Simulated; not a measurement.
# Collinear magnetic orders of GdNi2

Wanted: the moments of GdNi2 and the energy of each order that was tried.

Calculated with an electronic-structure code; PBEsol with U = 6 eV on Gd f; plane-wave spin-polarised DFT, collinear, default PAW files, self-consistent single point.

## (1) The starting structure

Symmetry: Fd-3m, No. 227, cubic system. Conventional cell: a = 7.146 Å, b = 7.146 Å, c = 7.146 Å, α = 90.00°, β = 90.00°, γ = 90.00°. Nearest to Gd lie 12 Ni at 2.96 Å and 4 Gd at 3.09 Å. Ni has 6 Ni at 2.53 Å and 6 Gd at 2.96 Å nearest. Farther neighbours are not listed.

## (2) Start 1: ferro ++++++

The first start has every moment pointing the same way.

File input.yaml:

```yaml
crystal:
  lattice:
    - [0.0, 3.5730754009, 3.5730754009]
    - [3.5730754009, 0.0, 3.5730754009]
    - [3.5730754009, 3.5730754009, 0.0]
  atoms:
    - { symbol: Gd, position: [0.0, 0.0, 0.0], spin: 7.0 }
    - { symbol: Gd, position: [0.25, 0.25, 0.25], spin: 7.0 }
    - { symbol: Ni, position: [0.625, 0.625, 0.625], spin: 1.0 }
    - { symbol: Ni, position: [0.125, 0.625, 0.625], spin: 1.0 }
    - { symbol: Ni, position: [0.625, 0.125, 0.625], spin: 1.0 }
    - { symbol: Ni, position: [0.625, 0.625, 0.125], spin: 1.0 }
magnetization:
  spin_polarized: true
kpoints:
  mp_grid: { grid: [10, 10, 10] }
hamiltonian:
  xc: pbesol
  hubbard:
    sites: [{ species: Gd, l: f, u_eff: 6.0 }]
    projectors: ortho-atomic
scf:
  occupations: { method: fermi_dirac, width: 0.05 }
  lower_state_search: "off"
checkpoint:
  write: ground.run
  compress: false
  write_wavefunctions: false
  write_every: 100000
```

On the command line:

```bash
$ dft run input.yaml --threads 4 --pin off --max-ram 8192MiB --backend cpu --events-out ev --progress --plain --runs-dir out
```

Numbers of over 12 decimals in the logs are rounded to 6 here.

Log:

```text
Engine: dft, aarch64-unknown-linux-gnu
Pseudopotentials: kind: paw
Pseudopotential: Gd, paw, valence charge 18, recommended cutoff 420 eV (normal), Gd.paw
Pseudopotential: Ni, paw, valence charge 18, recommended cutoff 420 eV (normal), Ni.paw
Functional definition: PBEsol
  exchange = pbesol_x
  correlation = pbesol_c
Crystal: 6 atoms, lattice volume = 91.234 Å³
Basis set: ecut = 420 eV, 1807 PW (Γ)
Bands: 76, of which v1, the nominal top of the filled ones, is band 54 counted from 1 (53 counted from 0)
Symmetry: 48 space group operations
Space group: Fd-3m (ITA 227), of the structure as read, at distance tolerance 4.5e-5 Å
Magnetic group: BNS 227.128 (UNI 1630), of the structure as read, at distance tolerance 4.5e-5 Å
k-points: 47 of 1000
Non-local potential: Gd, projectors of the file, l = 0: 3, l = 1: 2, l = 2: 2, l = 3: 3
Non-local potential: Ni, projectors of the file, l = 0: 3, l = 1: 2, l = 2: 3, l = 3: 1
PAW form: soft (Blöchl's): semilocal exchange-correlation on the pseudo side does not see the compensation charge
PAW frozen core: Gd, regenerated for the run's functional, and the local potential with it (the file was generated under x = pbe(κ = 0.804, μ = 0.219515), c = pbe(β = 0.066725))
PAW frozen core: Ni, regenerated for the run's functional, and the local potential with it (the file was generated under x = pbe(κ = 0.804, μ = 0.219515), c = pbe(β = 0.066725))
PAW one-centre angular grid: Gd, 590 points (default); XC on 64 Gauss nodes
PAW one-centre angular grid: Ni, 590 points (default); XC on 64 Gauss nodes
Initial density: superposition of atomic densities (chi_scale 0.1, normalization cell, long waves kept (reshape's long-wave potential 0.00 eV rms))
Starting moments: Σ|m| = 18 μB on 6 of 6 sites
Initial wavefunctions: pseudopotential atomic-orbital guess
Functional: x = pbesol(κ = 0.804, μ = 0.123457), c = pbesol(β = 0.046)
SCF iter   1: F=—  HF=-41672.857131 eV  |F-HF|=—  |Δ(HF+E_count)|=         —  Δρ=2.54e-1 (↑2.37e-1 ↓2.54e-1)  dr2=1.60e1  dr2_m=4.48e1  M=16.869 μB ∫|m|=16.889 μB  β_m=0.30  ethr=3.10e-3  ⟨swp⟩=5.7  Hψ=22780  notcnv=0  defer=20
preconditioner: auto → Kerker (q_TF=auto, 2.806 Å⁻¹)  [metal: Δε(μ)=0.004 eV  Ē_g=10.091 eV  σ=0.050 eV  W_gap=0.02  n_scr=26 (ndim 8)  ℏωp=33.0 eV  f_vac=0.000  D(μ)=6.42/eV (n_scr^D=64)]
spin=Collinear: Kerker preconditioning applied to the charge; magnetization (m = ρ↑ − ρ↓) channel mixes plain (no charge-response kernel on spin).
SCF iter   2: F=—  HF=-41674.815342 eV  |F-HF|=—  |Δ(HF+E_count)|=    1.96e0  Δρ=2.18e-1 (↑1.50e-1 ↓2.18e-1)  dr2=1.03e1  dr2_m=2.65e1  M=15.082 μB ∫|m|=15.116 μB  β_m=0.30  ethr=3.10e-3  ⟨swp⟩=3.0  Hψ=15535  notcnv=0  defer=512
SCF iter   3: F=—  HF=-41675.927690 eV  |F-HF|=—  |Δ(HF+E_count)|=    1.11e0  Δρ=1.39e-1 (↑1.15e-1 ↓1.39e-1)  dr2=8.00e-1  dr2_m=1.34e1  M=15.123 μB ∫|m|=15.151 μB  β_m=0.30  ethr=3.10e-3  ⟨swp⟩=2.3  Hψ=11569  notcnv=0  defer=544
SCF iter   4: F=—  HF=-41676.896433 eV  |F-HF|=—  |Δ(HF+E_count)|=   9.69e-1  Δρ=9.95e-2 (↑8.98e-2 ↓9.95e-2)  dr2=2.89e-1  dr2_m=7.48e0  M=14.865 μB ∫|m|=14.906 μB  β_m=0.30  ethr=7.41e-4  ⟨swp⟩=2.5  Hψ=12257  notcnv=0  defer=525
SCF iter   5: F=—  HF=-41677.299092 eV  |F-HF|=—  |Δ(HF+E_count)|=   4.03e-1  Δρ=7.20e-2 (↑7.13e-2 ↓7.20e-2)  dr2=1.05e-1  dr2_m=4.27e0  M=14.685 μB ∫|m|=14.755 μB  β_m=0.30  ethr=2.68e-4  ⟨swp⟩=3.2  Hψ=12942  notcnv=0  defer=525
SCF iter   6: F=—  HF=-41677.571199 eV  |F-HF|=—  |Δ(HF+E_count)|=   2.72e-1  Δρ=5.52e-2 (↑5.52e-2 ↓4.88e-2)  dr2=3.90e-2  dr2_m=2.26e0  M=14.584 μB ∫|m|=14.702 μB  β_m=0.30  ethr=9.75e-5  ⟨swp⟩=2.9  Hψ=14700  notcnv=0  defer=532
SCF iter   7: F=—  HF=-41677.734523 eV  |F-HF|=—  |Δ(HF+E_count)|=   1.63e-1  Δρ=4.05e-2 (↑4.05e-2 ↓3.63e-2)  dr2=2.43e-2  dr2_m=1.23e0  M=14.465 μB ∫|m|=14.715 μB  β_m=0.30  ethr=3.61e-5  ⟨swp⟩=2.5  Hψ=11886  notcnv=0  defer=532
Mixer restart at iter 7: flushing history
spin-set hold released at iteration 7 (site moments contracting): the magnetisation degrees of freedom join the quasi-Newton model from the next iteration; the mixer history was flushed
SCF iter   8: F=—  HF=-41677.811606 eV  |F-HF|=—  |Δ(HF+E_count)|=   7.71e-2  Δρ=2.90e-2 (↑2.90e-2 ↓2.81e-2)  dr2=1.04e-3  dr2_m=6.80e-1  M=14.374 μB ∫|m|=14.771 μB  β_m=0.65  ethr=2.25e-5  ⟨swp⟩=2.3  Hψ=9279  notcnv=0  defer=532
SCF iter   9: F=—  HF=-41678.011281 eV  |F-HF|=—  |Δ(HF+E_count)|=   2.00e-1  Δρ=2.67e-2 (↑2.67e-2 ↓1.65e-2)  dr2=1.25e0  dr2_m=2.21e-2  M=14.148 μB ∫|m|=15.094 μB  β_m=0.65  ethr=9.64e-7  ⟨swp⟩=3.9  Hψ=20532  notcnv=0  defer=532
SCF iter  10: F=—  HF=-41677.909615 eV  |F-HF|=—  |Δ(HF+E_count)|=   1.02e-1  Δρ=5.50e-3 (↑1.27e-3 ↓5.50e-3)  dr2=2.28e-2  dr2_m=6.43e-3  M=14.158 μB ∫|m|=15.029 μB  β_m=0.82  ethr=9.64e-7  ⟨swp⟩=3.1  Hψ=19891  notcnv=0  defer=541
SCF iter  11: F=—  HF=-41677.909987 eV  |F-HF|=—  |Δ(HF+E_count)|=   3.72e-4  Δρ=2.10e-3 (↑1.07e-3 ↓2.10e-3)  dr2=9.50e-4  dr2_m=1.98e-3  M=14.147 μB ∫|m|=15.122 μB  β_m=0.78  ethr=9.64e-7  ⟨swp⟩=2.6  Hψ=12802  notcnv=0  defer=541
SCF iter  12: F=—  HF=-41677.909991 eV  |F-HF|=—  |Δ(HF+E_count)|=   4.19e-6  Δρ=7.00e-4 (↑7.00e-4 ↓6.01e-4)  dr2=1.00e-4  dr2_m=3.28e-4  M=14.137 μB ∫|m|=15.172 μB  β_m=0.70  ethr=8.79e-7  ⟨swp⟩=2.4  Hψ=11282  notcnv=0  defer=541
SCF iter  13: F=—  HF=-41677.909991 eV  |F-HF|=—  |Δ(HF+E_count)|=   4.16e-7  Δρ=3.23e-4 (↑3.23e-4 ↓1.79e-4)  dr2=1.81e-4  dr2_m=7.06e-6  M=14.133 μB ∫|m|=15.211 μB  β_m=0.85  ethr=9.29e-8  ⟨swp⟩=2.4  Hψ=12945  notcnv=0  defer=541
SCF iter  14: F=—  HF=-41677.909995 eV  |F-HF|=—  |Δ(HF+E_count)|=   3.88e-6  Δρ=2.22e-4 (↑2.22e-4 ↓1.56e-4)  dr2=1.06e-4  dr2_m=1.06e-6  M=14.133 μB ∫|m|=15.218 μB  β_m=0.73  ethr=9.29e-8  ⟨swp⟩=1.5  Hψ=6986  notcnv=0  defer=541
SCF iter  15: F=—  HF=-41677.909990 eV  |F-HF|=—  |Δ(HF+E_count)|=   4.93e-6  Δρ=2.22e-5 (↑2.22e-5 ↓1.26e-5)  dr2=5.98e-7  dr2_m=4.69e-8  M=14.134 μB ∫|m|=15.218 μB  β_m=0.86  ethr=9.29e-8  ⟨swp⟩=1.5  Hψ=7057  notcnv=0  defer=541
SCF iter  16: F=—  HF=-41677.909986 eV  |F-HF|=—  |Δ(HF+E_count)|=   4.52e-6  Δρ=8.34e-6 (↑8.34e-6 ↓8.24e-6)  dr2=1.08e-8  dr2_m=5.39e-8  M=14.134 μB ∫|m|=15.218 μB  β_m=0.89  ethr=9.26e-11  ⟨swp⟩=2.4  Hψ=23273  notcnv=0
SCF iter  17: F=-41677.909986 eV  HF=-41677.909986 eV  |F-HF|=2.24e-8  |Δ(HF+E_count)|=   2.21e-8  Δρ=3.57e-6 (↑3.57e-6 ↓2.31e-6)  dr2=2.52e-8  dr2_m=3.75e-10  M=14.134 μB ∫|m|=15.219 μB  ethr=1.00e-11  ⟨swp⟩=1.9  Hψ=19759  notcnv=0
SCF 1 converged in 17 iterations: F = -41677.909986 eV  dr2 = 2.52e-8
  greatest PAW one-centre occupation: 1.001 electrons in one spin orbital (limit 2), on the Ni atom at site 4 (counted from 0), in its partial waves of l = 1
SCF converged after 17 iterations
Magnetization: 14.1337 μB (61.0669 up, 46.9331 down)
Absolute magnetization: 15.2192 μB (∫|ρ↑−ρ↓|, with the PAW one-centre terms)
Spin contamination: 0.1501 ħ² per cell (⟨S²⟩ above its minimum at these occupations)
Per-site moments (μB) at R_I (Å): [(7.109864, 1.222088), (7.109864, 1.222088), (-0.130667, 1.042200), (-0.130667, 1.042200), (-0.130667, 1.042200), (-0.130667, 1.042200)]
Free energy (F): -41677.909986 eV
Harris-Foulkes:  -41677.909986 eV  (|F-HF|=2.24e-8)
Internal energy: -41677.888286 eV  (E = F + TS)
E sigma→0 (E₀):  -41677.899136 eV
Entropy (-TS):   -0.021700 eV (-3.617 meV/atom)
Fermi energy:    17.707896 eV
--- Per-component energies (eV) ---
  E_band       = -1064.871458
  E_kinetic    = 1954.343756
  E_local      = -18629.256185  (includes V_loc(G=0)·N_el)
  E_nonlocal   = 3120.916647
  E_hartree    = 7893.613240
  E_xc         = -807.344726
  E_vxc        = -950.183554  (∫ρ·V_xc dr)
  E_hubbard    = 0.268744  (on-site DFT+U / exact-exchange correction)
  E_vhub       = -41.646025  (the Hubbard potential's part of the band-sum identity)
  E_paw        = -19071.951678  (= ΣΔE_a)
  E_vpaw       = -2306.298107  (= ΣTr[D̂ρ^β])
  E_aug_tail   = 0.001892  (compensation charges beyond the density's cutoff)
  E_ewald      = -16140.591473
  E_core_change = 2.111497  (= ΣΔE_core)
  E_smearing   = -0.021700  (= −TS)
  E_closure    = -0.000000  (closes the sum)
  Σ components = -41677.909986   (vs F -41677.909986, Δ=0.00e0)
Occupation matrices written to <dir>
```

It took 17 s on 4 threads of Arm Neoverse V2, shared host; peak memory 0.87 GiB.

In the SCF lines HF is the Harris–Foulkes energy and dr2 the Hartree energy of the density residual, in eV; the loop may stop once dr2 is under the threshold and the program's other checks hold. Hψ counts applications of the Hamiltonian.

Site moment by atom:

```csv
atom,site moment (μB)
Gd1,7.11
Gd2,7.11
Ni3,-0.13
Ni4,-0.13
Ni5,-0.13
Ni6,-0.13
```

The run ends ferromagnetic, with moments up to 7.11 μB; some typed moments fell under 0.15 μB.

## (3) Run 2 (antiferro +−++−−)

Now an order with opposed moments, at the same cutoff and smearing.

input.yaml, the sections that differ from step 2:

```yaml
crystal:
  lattice:
    - [0.0, 3.5730754009, 3.5730754009]
    - [3.5730754009, 0.0, 3.5730754009]
    - [3.5730754009, 3.5730754009, 0.0]
  atoms:
    - { symbol: Gd, position: [0.0, 0.0, 0.0], spin: 7.0 }
    - { symbol: Gd, position: [0.25, 0.25, 0.25], spin: -7.0 }
    - { symbol: Ni, position: [0.625, 0.625, 0.625], spin: 1.0 }
    - { symbol: Ni, position: [0.125, 0.625, 0.625], spin: 1.0 }
    - { symbol: Ni, position: [0.625, 0.125, 0.625], spin: -1.0 }
    - { symbol: Ni, position: [0.625, 0.625, 0.125], spin: -1.0 }
# magnetization, kpoints, hamiltonian, scf, checkpoint: as in step 2
```

Log:

```text
[...]
Crystal: 6 atoms, lattice volume = 91.234 Å³
Basis set: ecut = 420 eV, 1807 PW (Γ)
Bands: 76, of which v1, the nominal top of the filled ones, is band 54 counted from 1 (53 counted from 0)
Symmetry: 4 space group operations
[...]
k-points: 171 of 1000 (time reversal used)
[...]
Starting moments: Σ|m| = 18 μB on 6 of 6 sites
Starting magnetic order: altermagnet, d-wave, planar spin-momentum locking; spin-degenerate planes through Γ normal to [1 -1 1], [1 1 -1] of the run's lattice
[...]
SCF iter   1: F=—  HF=-41673.517231 eV  |F-HF|=—  |Δ(HF+E_count)|=         —  Δρ=2.44e-1 (↑2.44e-1 ↓2.44e-1)  dr2=1.55e1  dr2_m=4.41e1  M=-0.000 μB ∫|m|=16.769 μB  β_m=0.30  ethr=3.10e-3  ⟨swp⟩=4.1  Hψ=80132  notcnv=0  defer=2115
[...]
SCF iter  18: F=-41677.883793 eV  HF=-41677.883793 eV  |F-HF|=6.90e-8  |Δ(HF+E_count)|=   4.73e-9  Δρ=5.02e-6 (↑5.02e-6 ↓4.73e-6)  dr2=6.68e-8  dr2_m=1.50e-10  M=0.000 μB ∫|m|=14.402 μB  ethr=9.26e-11  ⟨swp⟩=3.8  Hψ=62783  notcnv=0
SCF 1 converged in 18 iterations: F = -41677.883793 eV  dr2 = 6.68e-8
[...]
SCF converged after 18 iterations
Magnetization: 0.0000 μB (54.0000 up, 54.0000 down)
Absolute magnetization: 14.4110 μB (∫|ρ↑−ρ↓|, with the PAW one-centre terms)
[...]
Per-site moments (μB) at R_I (Å): [(7.059816, 1.222088), (-7.059818, 1.222088), (3.3943879508410493e-6, 1.042200), (3.3943879498624734e-6, 1.042200), (1.3047564876347863e-7, 1.042200), (1.3047564826192551e-7, 1.042200)]
Free energy (F): -41677.883793 eV
[...]
Internal energy: -41677.864444 eV  (E = F + TS)
E sigma→0 (E₀):  -41677.874119 eV
Entropy (-TS):   -0.019349 eV (-3.225 meV/atom)
Fermi energy:    17.701438 eV
[...]
Occupation matrices written to <dir>
```

Wall time 1.8 min (4 threads); peak memory 2.1 GiB.

Site moment by atom:

```csv
atom,site moment (μB)
Gd1,7.06
Gd2,-7.06
Ni3,0.00
Ni4,0.00
Ni5,0.00
Ni6,0.00
```

The run ends antiferromagnetic, with moments up to 7.06 μB; some typed moments fell under 0.15 μB, 4.37 meV an atom above the first run in free energy.

## (4) Start 3: antiferro q=(1/2,1/2,1/2) +−+−+−+−−+−+

Wavevectors q are in fractions of the reciprocal vectors of the first cell as typed.

This order needs a doubled cell of 12 atoms.

input.yaml, the sections that differ from step 3:

```yaml
crystal:
  lattice:
    - [0.0, 7.1461508018, 7.1461508018]
    - [3.5730754009, 3.5730754009, 7.1461508018]
    - [3.5730754009, 7.1461508018, 3.5730754009]
  atoms:
    - { symbol: Gd, position: [0.0, 0.0, 0.0], spin: 7.0 }
    - { symbol: Gd, position: [0.5, 0.0, 0.0], spin: -7.0 }
    - { symbol: Gd, position: [0.875, 0.25, 0.25], spin: 7.0 }
    - { symbol: Gd, position: [0.375, 0.25, 0.25], spin: -7.0 }
    - { symbol: Ni, position: [0.6875, 0.625, 0.625], spin: 1.0 }
    - { symbol: Ni, position: [0.1875, 0.625, 0.625], spin: -1.0 }
    - { symbol: Ni, position: [0.4375, 0.625, 0.625], spin: 1.0 }
    - { symbol: Ni, position: [0.9375, 0.625, 0.625], spin: -1.0 }
    - { symbol: Ni, position: [0.9375, 0.125, 0.625], spin: -1.0 }
    - { symbol: Ni, position: [0.4375, 0.125, 0.625], spin: 1.0 }
    - { symbol: Ni, position: [0.9375, 0.625, 0.125], spin: -1.0 }
    - { symbol: Ni, position: [0.4375, 0.625, 0.125], spin: 1.0 }
kpoints:
  mp_grid: { grid: [5, 10, 10] }
# magnetization, hamiltonian, scf, checkpoint: as in step 3
```

Log:

```text
[...]
Free energy (F): -83355.792576 eV
[...]
Internal energy: -83355.752093 eV  (E = F + TS)
E sigma→0 (E₀):  -83355.772335 eV
Entropy (-TS):   -0.040484 eV (-3.374 meV/atom)
Fermi energy:    17.697209 eV
[...]
Occupation matrices written to <dir>
[key lines of the parts left out:]
SCF converged after 24 iterations
Magnetization: 0.0000 μB (108.0000 up, 108.0000 down)
```

It took 4.3 min on 4 threads; peak memory 5.2 GiB; 17 min of CPU time.

Site moment by atom:

```csv
atom,site moment (μB)
Gd1,7.08
Gd2,-7.08
Gd3,7.08
Gd4,-7.08
Ni5,0.00
Ni6,0.00
Ni7,0.04
Ni8,-0.04
Ni9,0.04
Ni10,-0.04
Ni11,0.04
Ni12,-0.04
```

The run ends antiferromagnetic, with moments up to 7.08 μB; some typed moments fell under 0.15 μB, 2.28 meV an atom above the first run in free energy.

## (5) Run 4 (antiferro q=(0,0,1/2) +−+−+−+−−++−)

A self-consistent run from these starting moments shows which magnetic state they lead to.

The cell is doubled to 12 atoms to hold this order.

This run holds the same structure in another cell (a 10.106 → 5.053 Å, b 8.752 → 5.053 Å, c 8.752 → 10.106 Å, α 33.6 → 60.0°, β 30.0 → 60.0°, γ 30.0 → 60.0°).

input.yaml, the sections that differ from step 4:

```yaml
crystal:
  lattice:
    - [0.0, 3.5730754009, 3.5730754009]
    - [3.5730754009, 0.0, 3.5730754009]
    - [7.1461508018, 7.1461508018, 0.0]
  atoms:
    - { symbol: Gd, position: [0.0, 0.0, 0.0], spin: 7.0 }
    - { symbol: Gd, position: [0.0, 0.0, 0.5], spin: -7.0 }
    - { symbol: Gd, position: [0.25, 0.25, 0.125], spin: 7.0 }
    - { symbol: Gd, position: [0.25, 0.25, 0.625], spin: -7.0 }
    - { symbol: Ni, position: [0.625, 0.625, 0.3125], spin: 1.0 }
    - { symbol: Ni, position: [0.625, 0.625, 0.8125], spin: -1.0 }
    - { symbol: Ni, position: [0.125, 0.625, 0.3125], spin: 1.0 }
    - { symbol: Ni, position: [0.125, 0.625, 0.8125], spin: -1.0 }
    - { symbol: Ni, position: [0.625, 0.125, 0.3125], spin: -1.0 }
    - { symbol: Ni, position: [0.625, 0.125, 0.8125], spin: 1.0 }
    - { symbol: Ni, position: [0.625, 0.625, 0.0625], spin: 1.0 }
    - { symbol: Ni, position: [0.625, 0.625, 0.5625], spin: -1.0 }
kpoints:
  mp_grid: { grid: [10, 10, 5] }
# magnetization, hamiltonian, scf, checkpoint: as in step 4
```

Log:

```text
[...]
Crystal: 12 atoms, lattice volume = 182.468 Å³
Basis set: ecut = 420 eV, 3579 PW (Γ)
Bands: 152, of which v1, the nominal top of the filled ones, is band 108 counted from 1 (107 counted from 0)
Symmetry: 2 space group operations
[...]
k-points: 141 of 500 (time reversal used)
[...]
Starting moments: Σ|m| = 36 μB on 12 of 12 sites
[...]
Free energy (F): -83355.786593 eV
[...]
Internal energy: -83355.746040 eV  (E = F + TS)
E sigma→0 (E₀):  -83355.766316 eV
Entropy (-TS):   -0.040553 eV (-3.379 meV/atom)
Fermi energy:    17.696897 eV
[...]
Occupation matrices written to <dir>
[key lines of the parts left out:]
SCF converged after 22 iterations
Magnetization: 0.0000 μB (108.0000 up, 108.0000 down)
```

Wall time 3.9 min (4 threads); peak memory 5.2 GiB.

The run ends antiferromagnetic, with moments up to 7.08 μB; some typed moments fell under 0.15 μB, 2.78 meV an atom above the first run in free energy.

## (6) Energies of the orders

Lowest of the starts tried; no proof of the ground state; magnetic atoms are those with over 0.25 μB in the lowest state with moments; «order kept» is no where a typed moment turned over or fell under 0.15 μB. Ranking, by row:

```csv
typed order,final state,order kept,energy over the lowest (meV an atom),energy (meV a magnetic atom),largest moment (μB),net moment (μB a cell),atoms
ferro ++++++,ferromagnetic,no,0,0,7.11,14.13,6
"antiferro q=(1/2,1/2,1/2) +-+-+-+--+-+",antiferromagnetic,no,2.283,6.849,7.077,0,12
"antiferro q=(0,0,1/2) +-+-+-+--++-",antiferromagnetic,no,2.782,8.345,7.078,0,12
antiferro +-++--,antiferromagnetic,no,4.365,13.1,7.06,0,6
```

## (7) What came out

| Item | Value |
| --- | --- |
| lowest state found | ferromagnetic (typed ferro ++++++) |
| largest site moment in that state | 7.11 μB |
| net moment a cell in that state | 14.1 μB |
| next state | antiferromagnetic, 6.85 meV a magnetic atom higher |

Of the runs that finished, the ferromagnetic state from the start «ferro ++++++» lies lowest, with moments up to 7.11 μB, 6.8 meV a magnetic atom below the next, an antiferromagnetic state.

Caveats: Only free energies at a smearing of 0.05 eV are compared; with states at the Fermi level the differences shift at zero width. Only 4 distinct end states were reached, which is no proof of the ground state: further patterns and wavevectors are not in the ranking. The cell is a computed entry of a database, at its computed volume; whether it is the phase that this substance takes at low temperature was not checked, so the results belong to this structure alone. The program's own search for lower states was off in the run that this rests on. The 4f shell is half filled, so it carries no orbital moment to first order.

[Logs and program files are shortened in this print: banners, set-up blocks, solver, clock and traceback lines can be left out without a mark of their own.]

[Logs are printed without paths, hosts, clocks, repeated set-up lines and the standing remarks that a program may print on its own settings, such as how far it seeks lower states.]

[Hosts, paths, dates, database ids (printed as entryN), source tags and the programs' standing remarks are cut or masked in the printed files.]

[Where a cell is said to come from a database of computed structures, the database is the Materials Project.]
